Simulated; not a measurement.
# The substitutional impurity F_C in SiC (F-43m) at charge 0

Wanted: the geometry of F_C at charge 0 in SiC (F-43m), and the states that it brings. We take a cell of 54 host atoms with 1 C taken out and 1 F put in.

Method: plane-wave PAW DFT, r2SCAN; relaxation and single points of a defect supercell.

### Step 1. The structure

The cell holds 54 atoms: 27 Si, 26 C and 1 F. Cell: a = 9.242 Å, b = 9.242 Å, c = 9.242 Å, α = 60.0°, β = 60.0°, γ = 60.0°. It derives from SiC (space group F-43m). Nearest the centre at fractional (0.417, 0.417, 0.417): F28 at 0.00 Å, Si29 at 1.89 Å, Si33 at 1.89 Å, Si45 at 1.89 Å, Si27 at 1.89 Å, C46 at 3.08 Å, C34 at 3.08 Å, C16 at 3.08 Å.

Coordinates:

```xyz
54
Lattice="0.0000 6.5349 6.5349 6.5349 0.0000 6.5349 6.5349 6.5349 0.0000" Properties=species:S:1:pos:R:3 pbc="T T T"
Si    0.0000    0.0000    0.0000
C     1.0891    1.0891    1.0891
Si    2.1783    2.1783    0.0000
C     3.2674    3.2674    1.0891
Si    4.3566    4.3566    0.0000
C     5.4457    5.4457    1.0891
Si    2.1783    0.0000    2.1783
C     3.2674    1.0891    3.2674
Si    4.3566    2.1783    2.1783
C     5.4457    3.2674    3.2674
Si    6.5349    4.3566    2.1783
C     7.6240    5.4457    3.2674
Si    4.3566    0.0000    4.3566
C     5.4457    1.0891    5.4457
Si    6.5349    2.1783    4.3566
C     7.6240    3.2674    5.4457
Si    8.7132    4.3566    4.3566
C     9.8023    5.4457    5.4457
Si    0.0000    2.1783    2.1783
C     1.0891    3.2674    3.2674
Si    2.1783    4.3566    2.1783
C     3.2674    5.4457    3.2674
Si    4.3566    6.5349    2.1783
C     5.4457    7.6240    3.2674
Si    2.1783    2.1783    4.3566
C     3.2674    3.2674    5.4457
Si    4.3566    4.3566    4.3566
F     5.4457    5.4457    5.4457
Si    6.5349    6.5349    4.3566
C     7.6240    7.6240    5.4457
Si    4.3566    2.1783    6.5349
C     5.4457    3.2674    7.6240
Si    6.5349    4.3566    6.5349
C     7.6240    5.4457    7.6240
Si    8.7132    6.5349    6.5349
C     9.8023    7.6240    7.6240
Si    0.0000    4.3566    4.3566
C     1.0891    5.4457    5.4457
Si    2.1783    6.5349    4.3566
C     3.2674    7.6240    5.4457
Si    4.3566    8.7132    4.3566
C     5.4457    9.8023    5.4457
Si    2.1783    4.3566    6.5349
C     3.2674    5.4457    7.6240
Si    4.3566    6.5349    6.5349
C     5.4457    7.6240    7.6240
Si    6.5349    8.7132    6.5349
C     7.6240    9.8023    7.6240
Si    4.3566    4.3566    8.7132
C     5.4457    5.4457    9.8023
Si    6.5349    6.5349    8.7132
C     7.6240    7.6240    9.8023
Si    8.7132    8.7132    8.7132
C     9.8023    9.8023    9.8023
```

Screening for the image-charge correction: ε∞ = 7.06, ε0 = 10.43, computed on the host (DFPT, PBEsol, on the r2SCAN cell), and a cell off the functional's own equilibrium shifts the ionic part.

The cell's shortest repeat is 9.2 Å.

The total moment is held at 1 μB.

### Step 2. Relaxing the atoms, r2SCAN

Each atom starts 0.05 Å or so off its site in a random direction: a symmetric start keeps its symmetry, and would miss off-centre moves and Jahn–Teller distortions. Forces are taken on a 2×2×2 shifted mesh. The electron count is odd, so at least one spin is unpaired; this run locks the moment at 1 μB.

q0_M1.relax/input.yaml reads:

```yaml
crystal:
  lattice:
    - [0.0, 2.17829624, 2.17829624]
    - [2.17829624, 0.0, 2.17829624]
    - [2.17829624, 2.17829624, 0.0]
  atoms:
    - { symbol: Si, position: [0.0, 0.0, 0.0] }
    - { symbol: C, position: [0.25, 0.25, 0.25] }
  supercell: [3, 3, 3]
  defects: [{ substitution: { at: 27, symbol: F } }]
basis:
  ecutwfc: 500
  xc_grid: 2
hamiltonian:
  xc: r2scan
  pseudopotentials: { kind: paw, paw: { folder: soft_1 } }
kpoints:
  mp_grid: { grid: [2, 2, 2], shift: [0.5, 0.5, 0.5] }
magnetization:
  spin_polarized: true
  initial_magnetization: 1
  spin_locking: { lock_magnetization: hard }
scf:
  occupations: { method: fixed }
  max_iter: 60
output:
  forces: true
  charged_corrections: { epsilon: 7.06, static_epsilon: 10.43 }
relax:
  f_tol: 0.02
  max_steps: 80
  random_displacement: { amplitude: 0.05, seed: 5862 }
checkpoint:
  write: "../q0_M1.relax.run"
  compress: false
  write_wavefunctions: true
  write_every: 100000
```

Command:

```sh
dft run input.yaml --threads 4 --pin off --max-ram 7536MiB --backend cpu --events-out ev --progress --plain --runs-dir out
```

Numbers of over 12 decimals in the logs are rounded to 6 here.

What it wrote:

```text
[... repeated set-up lines and file paths are left out, and long positions are rounded to six places ...]
Warning: This run holds its total moment fixed (magnetization.spin_locking.lock_magnetization: hard) and mixes its density by anderson or broyden (scf.mixing.algorithm, typed or taken by auto). [...]
Engine: dft, x86_64-unknown-linux-gnu
Pseudopotentials: kind: paw
Pseudopotential: Si, paw, valence charge 4, recommended cutoff 500 eV (meta_gga), soft_1/Si.paw
Pseudopotential: C, paw, valence charge 4, recommended cutoff 500 eV (meta_gga), soft_1/C.paw
Pseudopotential: F, paw, valence charge 7, recommended cutoff 500 eV (meta_gga), soft_1/F.paw
Functional definition: r2SCAN
  parameter k0 = 0.174
  parameter k1 = 0.065
  parameter a1 = 4.9479
  exchange = r2scan_x(k0 = k0, k1 = k1, a1 = a1)
  correlation = r2scan_c
Crystal: 54 atoms, lattice volume = 558.142 Å³
Basis set: ecut = 500 eV, 14163 PW (Γ), exchange–correlation on 144×144×144 points (8 copies of the dense FFT grid, shifted against one another)
Bands: 164, of which v1, the nominal top of the filled ones, is band 110 counted from 1 (109 counted from 0)
Symmetry: 1 space group operations
k-points: 4 of 8 (time reversal used)
Non-local potential: Si, projectors of the file, l = 0: 2, l = 1: 2, l = 2: 1
Non-local potential: C, projectors of the file, l = 0: 2, l = 1: 2, l = 2: 1
Non-local potential: F, projectors of the file, l = 0: 2, l = 1: 2, l = 2: 1
PAW form: soft (Blöchl's): semilocal exchange-correlation on the pseudo side does not see the compensation charge
PAW frozen core: Si, regenerated for the run's functional (the file was generated under x = pbe(κ = 0.804, μ = 0.219515), c = pbe(β = 0.066725))
PAW frozen core: C, regenerated for the run's functional (the file was generated under x = pbe(κ = 0.804, μ = 0.219515), c = pbe(β = 0.066725))
PAW frozen core: F, regenerated for the run's functional (the file was generated under x = pbe(κ = 0.804, μ = 0.219515), c = pbe(β = 0.066725))
PAW one-centre angular grid: Si, 302 points (default); XC on 160 Gauss nodes
PAW one-centre angular grid: C, 302 points (default); XC on 219 of its mesh's 2255 points in the sphere
PAW one-centre angular grid: F, 302 points (default); XC on 160 Gauss nodes
Initial density: superposition of atomic densities (chi_scale 0.1, normalization cell, long waves kept (reshape's long-wave potential 0.86 eV rms))
Starting moments: Σ|m| = 1 μB on 54 of 54 sites
Initial wavefunctions: pseudopotential atomic-orbital guess
Functional: x = r2scan, c = r2scan; τ floored in thin density (d = 2e-4 eV/Å³)
SCF iter   1: F=—  HF=-24686.398145 eV  |F-HF|=—  |Δ(HF+E_count)|=         —  Δρ=9.44e-2 (↑9.39e-2 ↓9.44e-2)  dr2=3.10e2  dr2_τ=4.41e0  dr2_m=5.08e-3  M=1.000 μB ∫|m|=1.000 μB  β_m=1.20  ethr=3.10e-3  ⟨swp⟩=5.0  Hψ=4569  notcnv=0  defer=405
preconditioner: auto → Resta (q_TF=auto, 2.334 Å⁻¹)  ε∞=3.9  [insulator: Δε(μ)=0.051 eV  Ē_g=13.665 eV  n_scr=112 (ndim 8)  ℏωp=23.3 eV  f_vac=0.000  ε∞_Penn≈3.9]
spin=Collinear: Resta preconditioning applied to the charge; magnetization (m = ρ↑ − ρ↓) channel mixes plain (no charge-response kernel on spin).
SCF iter   2: F=—  HF=-24629.787100 eV  |F-HF|=—  |Δ(HF+E_count)|=    5.66e1  Δρ=4.40e-2 (↑4.37e-2 ↓4.40e-2)  dr2=7.21e1  dr2_τ=4.01e-1  dr2_m=4.60e-3  M=1.000 μB ∫|m|=1.013 μB  β_m=1.20  ethr=3.10e-3  ⟨swp⟩=5.1  Hψ=3929  notcnv=0  defer=415  κ⁻¹=1.0e0(r=1)
SCF iter   3: F=—  HF=-24615.277328 eV  |F-HF|=—  |Δ(HF+E_count)|=    1.45e1  Δρ=2.24e-2 (↑2.23e-2 ↓2.24e-2)  dr2=1.28e1  dr2_τ=8.46e-2  dr2_m=1.60e-3  M=1.000 μB ∫|m|=1.027 μB  β_m=1.20  ethr=3.10e-3  ⟨swp⟩=5.2  Hψ=2467  notcnv=0  defer=419  κ⁻¹=9.0e-2(r=2)
SCF iter   4: F=—  HF=-24614.048993 eV  |F-HF|=—  |Δ(HF+E_count)|=    1.23e0  Δρ=1.20e-2 (↑1.19e-2 ↓1.20e-2)  dr2=2.03e0  dr2_τ=1.44e-2  dr2_m=5.59e-4  M=1.000 μB ∫|m|=1.041 μB  β_m=1.20  ethr=3.10e-3  ⟨swp⟩=5.0  Hψ=2400  notcnv=0  defer=415  κ⁻¹=3.8e-3(r=3)
SCF iter   5: F=—  HF=-24614.159275 eV  |F-HF|=—  |Δ(HF+E_count)|=   1.10e-1  Δρ=4.95e-3 (↑4.95e-3 ↓4.88e-3)  dr2=3.71e-1  dr2_τ=1.97e-3  dr2_m=5.35e-4  M=1.000 μB ∫|m|=1.049 μB  β_m=1.20  ethr=9.26e-4  ⟨swp⟩=2.4  Hψ=2274  notcnv=0  defer=417  κ⁻¹=1.1e-3(r=4)
SCF iter   6: F=—  HF=-24614.208347 eV  |F-HF|=—  |Δ(HF+E_count)|=   4.91e-2  Δρ=1.44e-3 (↑1.44e-3 ↓1.34e-3)  dr2=2.91e-2  dr2_τ=4.69e-4  dr2_m=1.05e-4  M=1.000 μB ∫|m|=1.045 μB  β_m=1.20  ethr=1.69e-4  ⟨swp⟩=4.5  Hψ=1833  notcnv=0  defer=420  κ⁻¹=7.8e-5(r=5)
SCF iter   7: F=—  HF=-24614.212031 eV  |F-HF|=—  |Δ(HF+E_count)|=   3.68e-3  Δρ=6.11e-4 (↑6.11e-4 ↓5.84e-4)  dr2=6.64e-3  dr2_τ=4.63e-5  dr2_m=4.24e-5  M=1.000 μB ∫|m|=1.043 μB  β_m=1.20  ethr=1.33e-5  ⟨swp⟩=4.5  Hψ=1844  notcnv=0  defer=420  κ⁻¹=1.5e-5(r=6)
SCF iter   8: F=—  HF=-24614.213038 eV  |F-HF|=—  |Δ(HF+E_count)|=   1.01e-3  Δρ=3.16e-4 (↑2.94e-4 ↓3.16e-4)  dr2=1.61e-3  dr2_τ=1.23e-5  dr2_m=6.63e-6  M=1.000 μB ∫|m|=1.043 μB  β_m=1.20  ethr=3.03e-6  ⟨swp⟩=3.5  Hψ=2217  notcnv=0  defer=420  κ⁻¹=6.0e-6(r=7)
SCF iter   9: F=—  HF=-24614.213348 eV  |F-HF|=—  |Δ(HF+E_count)|=   3.10e-4  Δρ=9.65e-5 (↑8.94e-5 ↓9.65e-5)  dr2=1.33e-4  dr2_τ=1.60e-6  dr2_m=1.68e-6  M=1.000 μB ∫|m|=1.044 μB  β_m=1.20  ethr=7.36e-7  ⟨swp⟩=2.9  Hψ=1828  notcnv=0  defer=420  κ⁻¹=6.1e-7(r=8)
SCF iter  10: F=—  HF=-24614.213375 eV  |F-HF|=—  |Δ(HF+E_count)|=   2.76e-5  Δρ=4.64e-5 (↑4.64e-5 ↓4.50e-5)  dr2=3.13e-5  dr2_τ=2.75e-7  dr2_m=1.50e-7  M=1.000 μB ∫|m|=1.043 μB  β_m=1.20  ethr=6.08e-8  ⟨swp⟩=2.0  Hψ=1778  notcnv=0  defer=420  κ⁻¹=6.5e-7(r=8)
SCF iter  11: F=—  HF=-24614.213388 eV  |F-HF|=—  |Δ(HF+E_count)|=   1.24e-5  Δρ=1.95e-5 (↑1.95e-5 ↓1.95e-5)  dr2=6.30e-6  dr2_τ=3.48e-8  dr2_m=2.70e-8  M=1.000 μB ∫|m|=1.043 μB  β_m=1.20  ethr=4.57e-9  ⟨swp⟩=5.2  Hψ=3914  notcnv=0  κ⁻¹=2.2e-7(r=8)
SCF iter  12: F=—  HF=-24614.213390 eV  |F-HF|=—  |Δ(HF+E_count)|=   1.76e-6  Δρ=7.47e-6 (↑7.47e-6 ↓7.06e-6)  dr2=9.24e-7  dr2_τ=5.87e-9  dr2_m=2.45e-8  M=1.000 μB ∫|m|=1.043 μB  β_m=1.20  ethr=2.88e-9  ⟨swp⟩=4.2  Hψ=3104  notcnv=0  κ⁻¹=1.4e-6(r=8)
SCF iter  13: F=-24614.213390 eV  HF=-24614.213390 eV  |F-HF|=3.12e-8  |Δ(HF+E_count)|=   4.67e-7  Δρ=2.75e-6 (↑2.75e-6 ↓2.68e-6)  dr2=1.52e-7  dr2_τ=8.55e-10  dr2_m=2.02e-9  M=1.000 μB ∫|m|=1.043 μB  ethr=4.22e-10  ⟨swp⟩=3.5  Hψ=2701  notcnv=0
SCF 1 converged in 13 iterations: F = -24614.213390 eV  dr2 = 1.52e-7
  greatest PAW one-centre occupation: 0.962 electrons in one spin orbital (limit 2), on the F atom at site 27 (counted from 0), in its partial waves of l = 0
[...]
relax step   8: F+E_penalty+E_count = -24618.94953350 eV  Δ(F+E_penalty+E_count) = -4.181e-2 eV  max|allowed force component| = 4.054e-1 eV/Å  Δτ_max = 0.0685 Å  (9 SCF iters, dr2 threshold 1.17e-5 eV, accepted)
relax step   9: F+E_penalty+E_count = -24618.99648691 eV  Δ(F+E_penalty+E_count) = -4.695e-2 eV  max|allowed force component| = 3.728e-1 eV/Å  Δτ_max = 0.0983 Å  (8 SCF iters, dr2 threshold 1.00e-4 eV, accepted)
relax step  10: F+E_penalty+E_count = -24618.99357534 eV  Δ(F+E_penalty+E_count) = +2.912e-3 eV  max|allowed force component| = 5.511e-1 eV/Å  Δτ_max = 0.1945 Å  (8 SCF iters, dr2 threshold 1.00e-4 eV, rejected (line search))
relax step  11: F+E_penalty+E_count = -24619.06504305 eV  Δ(F+E_penalty+E_count) = -6.856e-2 eV  max|allowed force component| = 1.754e-1 eV/Å  Δτ_max = 0.0972 Å  (11 SCF iters, accepted)
relax step  12: F+E_penalty+E_count = -24619.07246684 eV  Δ(F+E_penalty+E_count) = -7.424e-3 eV  max|allowed force component| = 1.093e-1 eV/Å  Δτ_max = 0.0339 Å  (7 SCF iters, dr2 threshold 6.81e-6 eV, accepted)
relax step  13: F+E_penalty+E_count = -24619.07152685 eV  Δ(F+E_penalty+E_count) = +9.400e-4 eV  max|allowed force component| = 1.121e-1 eV/Å  Δτ_max = 0.0191 Å  (7 SCF iters, dr2 threshold 2.64e-6 eV, rejected (line search))
relax step  14: F+E_penalty+E_count = -24619.07291749 eV  Δ(F+E_penalty+E_count) = -4.507e-4 eV  max|allowed force component| = 5.077e-2 eV/Å  Δτ_max = 0.0067 Å  (9 SCF iters, accepted)
relax step  15: F+E_penalty+E_count = -24619.07365476 eV  Δ(F+E_penalty+E_count) = -7.373e-4 eV  max|allowed force component| = 1.498e-2 eV/Å  Δτ_max = 0.0050 Å  (6 SCF iters, dr2 threshold 5.56e-7 eV, accepted)
iter 1 solved again at ethr=1.13e-10 eV; its pass at ethr=3.10e-3 eV (dr2=2.48e-7 eV) is discarded
SCF iter   1: F=—  HF=-24619.073655 eV  |F-HF|=—  |Δ(HF+E_count)|=         —  Δρ=3.96e-6 (↑3.93e-6 ↓3.96e-6)  dr2=2.48e-7  dr2_τ=2.14e-9  dr2_m=8.44e-10  M=1.000 μB ∫|m|=1.048 μB  β_m=1.20  ethr=1.13e-10  ⟨swp⟩=1.0  Hψ=3088  notcnv=0  defer=384
SCF iter   2: F=—  HF=-24619.073655 eV  |F-HF|=—  |Δ(HF+E_count)|=   3.31e-8  Δρ=2.89e-6 (↑2.89e-6 ↓2.89e-6)  dr2=1.33e-7  dr2_τ=8.93e-10  dr2_m=2.82e-11  M=1.000 μB ∫|m|=1.048 μB  β_m=1.20  ethr=1.13e-10  ⟨swp⟩=1.0  Hψ=928  notcnv=0  defer=384  κ⁻¹=1.0e0(r=1)
SCF iter   3: F=-24619.073655 eV  HF=-24619.073655 eV  |F-HF|=7.00e-9  |Δ(HF+E_count)|=   5.41e-8  Δρ=8.48e-7 (↑8.48e-7 ↓8.45e-7)  dr2=1.31e-8  dr2_τ=1.70e-10  dr2_m=1.19e-10  M=1.000 μB ∫|m|=1.048 μB  ethr=4.57e-11  ⟨swp⟩=4.0  Hψ=3151  notcnv=0
SCF 16 converged in 3 iterations: F = -24619.073655 eV  dr2 = 1.31e-8
relax step  16: F+E_penalty+E_count = -24619.07365480 eV  Δ(F+E_penalty+E_count) = -4.053e-8 eV  max|allowed force component| = 1.492e-2 eV/Å  Δτ_max = 0.0000 Å  (3 SCF iters, accepted)
NSCF: frozen V_eff on 4 k-points
the band table was solved once a step of the walk had ended and its energy, with any forces and stress, was formed, with the checks that follow a solve (7478 applications of the Hamiltonian). They found nothing against the state; [...]
iter 1 solved again at ethr=6.00e-12 eV; its pass at ethr=3.10e-3 eV (dr2=1.31e-8 eV) is discarded
SCF iter   1: F=—  HF=-24619.073655 eV  |F-HF|=—  |Δ(HF+E_count)|=         —  Δρ=8.48e-7 (↑8.48e-7 ↓8.45e-7)  dr2=1.31e-8  dr2_τ=1.70e-10  dr2_m=1.19e-10  M=1.000 μB ∫|m|=1.048 μB  β_m=1.20  ethr=6.00e-12  ⟨swp⟩=1.0  Hψ=3656  notcnv=0
SCF iter   2: F=-24619.073655 eV  HF=-24619.073655 eV  |F-HF|=4.27e-9  |Δ(HF+E_count)|=   3.69e-9  Δρ=6.52e-7 (↑6.52e-7 ↓6.50e-7)  dr2=8.01e-9  dr2_τ=4.84e-11  dr2_m=4.21e-12  M=1.000 μB ∫|m|=1.048 μB  ethr=5.99e-12  ⟨swp⟩=2.0  Hψ=2220  notcnv=0
SCF 17 converged in 2 iterations: F = -24619.073655 eV  dr2 = 8.01e-9
NSCF: frozen V_eff on 4 k-points
the band table was solved once a step of the walk had ended and its energy, with any forces and stress, was formed, with the checks that follow a solve (4851 applications of the Hamiltonian). They found nothing against the state; [...]
SCF converged after 2 iterations
Stability not checked: this state was not tested for a lower state beside it, because the mixer in use, unlike msr1, does not test its closes by its own steps (another_mixer; see scf.mixing.algorithm and scf.lower_state_search)
Magnetization: 1.0000 μB (110.0000 up, 109.0000 down)
Absolute magnetization: 1.0512 μB (∫|ρ↑−ρ↓|, with the PAW one-centre terms)
Spin contamination: 0.0013 ħ² per cell (⟨S²⟩ above its minimum at these occupations)
Per-site moments (μB) at R_I (Å): [(0.00363953, 0.777269), (0.00153237, 0.775230), (0.0078298, 0.775230), [... 51 left out ...]
Free energy (F): -24619.073655 eV
Harris-Foulkes:  -24619.073655 eV  (|F-HF|=4.27e-9)
Internal energy: -24619.073655 eV  (E = F + TS)
E sigma→0 (E₀):  -24619.073655 eV
Fermi energy:    11.622402 (↑ 11.826148, ↓ 10.101997) eV
--- Per-component energies (eV) ---
  E_band       = 645.902866
  E_kinetic    = 3728.066583
  E_local      = -3189.657625  (includes V_loc(G=0)·N_el)
  E_nonlocal   = 1253.227759
  E_hartree    = 1126.610230
  E_xc         = -2768.412537
  E_vxc        = -3229.109833  (∫ρ·V_xc dr)
  E_paw        = -16844.479166  (= ΣΔE_a)
  E_vpaw       = -322.756683  (= ΣTr[D̂ρ^β])
  E_aug_tail   = 0.000688  (compensation charges beyond the density's cutoff)
  E_vtau       = 152.911745  (kinetic-family band-sum trace: ∫τ·v_τ [+ j·A + Jᵃ·Aᵃ] dr)
  E_ewald      = -7921.690382
  E_core_change = -2.739206  (= ΣΔE_core)
  E_smearing   = -0.000000  (= −TS)
  E_closure    = 0.000000  (closes the sum)
  Σ components = -24619.073655   (vs F -24619.073655, Δ=0.00e0)
--- Forces (eV/Å), atoms counted from 1 ---
  atom   1  Si     0.00011185    -0.00263703     0.00268284
  atom   2  C     -0.00041382     0.00209101    -0.00070611
  [... 9 atoms left out ...]
  atom  12  C      0.00273218    -0.00344590     0.00078826
  [... 3 atoms left out ...]
  atom  16  C     -0.00342370     0.00450318     0.00053010
  [... 10 atoms left out ...]
  atom  27  Si     0.00440387     0.00361962    -0.00973395
  atom  28  F      0.00156640    -0.00015243     0.00799596
  atom  29  Si     0.00303744     0.00192118     0.00407626
  atom  30  C      0.00360125     0.00348756    -0.00184466
  [... 2 atoms left out ...]
  atom  33  Si    -0.00022502     0.00747874     0.00263094
  atom  34  C      0.00333851    -0.00369029     0.00010085
  [... 10 atoms left out ...]
  atom  45  Si     0.00935896     0.00162510     0.00675189
  atom  46  C     -0.00310328     0.00347865     0.00049986
  [... 8 atoms left out ...]
  max |Σ_I F_I| component: 3.85e-3 eV/Å
--- Band table (eV; the first three rows and the last of 8) ---
  k-point 0 ↑: bands = ["-18.7289", "-6.6639", "-5.6112", "-5.1885", [... 156 left out ...] "18.0860", "18.1019", "18.2981", "18.3613"]
  k-point 1 ↑: bands = ["-18.7289", "-6.3193", "-5.9463", "-5.5897", [... 156 left out ...] "17.9821", "18.0841", "18.1176", "18.2276"]
  [... further k-points left out ...]
--- Relaxed structure (16 steps of the walk, 14 accepted, 0 SCFs on fresh bases) ---
  F+E_penalty+E_count = -24619.07365480 eV   max|allowed force component| = 1.492e-2 eV/Å
  atoms:
    - { symbol: Si, position: [-0.002226, -0.001165, 0.001914] }
    - { symbol: C, position: [0.082278, 0.083383, 0.083214] }
    [... 9 atoms left out ...]
    - { symbol: C, position: [0.075227, 0.416481, 0.752365] }
    [... 3 atoms left out ...]
    - { symbol: C, position: [0.086169, 0.746866, 0.416771] }
    [... 10 atoms left out ...]
    - { symbol: Si, position: [0.320346, 0.321406, 0.355341] }
    - { symbol: F, position: [0.479606, 0.480667, 0.353297] }
    - { symbol: Si, position: [0.320477, 0.321539, 0.669334] }
    - { symbol: C, position: [0.412793, 0.413860, 0.743690] }
    [... 2 atoms left out ...]
    - { symbol: Si, position: [0.328022, 0.703603, 0.317618] }
    - { symbol: C, position: [0.416994, 0.754875, 0.416848] }
    [... 10 atoms left out ...]
    - { symbol: Si, position: [0.702430, 0.329124, 0.317653] }
    - { symbol: C, position: [0.753830, 0.418042, 0.416836] }
    [... 8 atoms left out ...]
```

It took 18 min on 4 threads of Intel Xeon Platinum 8259CL at 2.50GHz (Skylake/Cascade Lake), shared host; peak memory 3.4 GiB; 67 min of CPU time.

Step by step:

```csv
step,energy less that of the first step (eV),largest force component (eV/Å)
1,0.0000,4.4796
2,-3.1597,2.3712
3,-4.2916,1.0657
4,-4.5368,0.5074
5,-4.5440,0.6644
6,-4.6623,0.2380
7,-4.6943,0.3016
8,-4.7361,0.4054
9,-4.7831,0.3728
10,-4.7802,0.5511
11,-4.8517,0.1754
12,-4.8591,0.1093
13,-4.8581,0.1121
14,-4.8595,0.0508
15,-4.8603,0.0150
16,-4.8603,0.0149
```

Relaxation steps 10, 13 were tried and not accepted.

The atoms that moved most (Å, from the sites as typed, ahead of the random displacement, the mean shift of all atoms taken out):

| atom | dx | dy | dz | length |
| --- | --- | --- | --- | --- |
| F28 | 0.001 | 0.001 | 0.826 | 0.826 |
| Si33 | 0.136 | -0.133 | 0.203 | 0.278 |
| Si45 | -0.133 | 0.135 | 0.202 | 0.277 |
| Si27 | 0.063 | 0.063 | -0.167 | 0.189 |
| Si29 | -0.063 | -0.063 | -0.165 | 0.187 |
| C26 | 0.064 | 0.064 | -0.047 | 0.102 |
| C30 | -0.063 | -0.063 | -0.047 | 0.100 |
| Si11 | 0.017 | -0.019 | -0.068 | 0.073 |

The largest force component ends at 0.0149 eV/Å, within the tolerance of 0.02 eV/Å. The energy fell by 4.86 eV, counted from the randomly displaced start.

Neighbours of F28 at the end:

```
atom  distance (Å)
Si45         1.792
Si33         1.792
Si29         2.535
Si27         2.538
 C34         2.605
 C46         2.605
 C44         2.606
 C32         2.606
```

(Part 1 of 2 ends here.)

[Logs are printed without paths, hosts, clocks, repeated set-up lines and the standing remarks that a program may print on its own settings, such as how far it seeks lower states.]

[Hosts, paths, dates, database ids (printed as entryN), source tags and the programs' standing remarks are cut or masked in the printed files.]

[A defect's name tells the site on which it was built; relaxed atoms can leave that site.]

[For some hosts the program warned that the k-mesh of the response run may be too coarse for force constants and the static dielectric constant; such warnings are not shown here.]
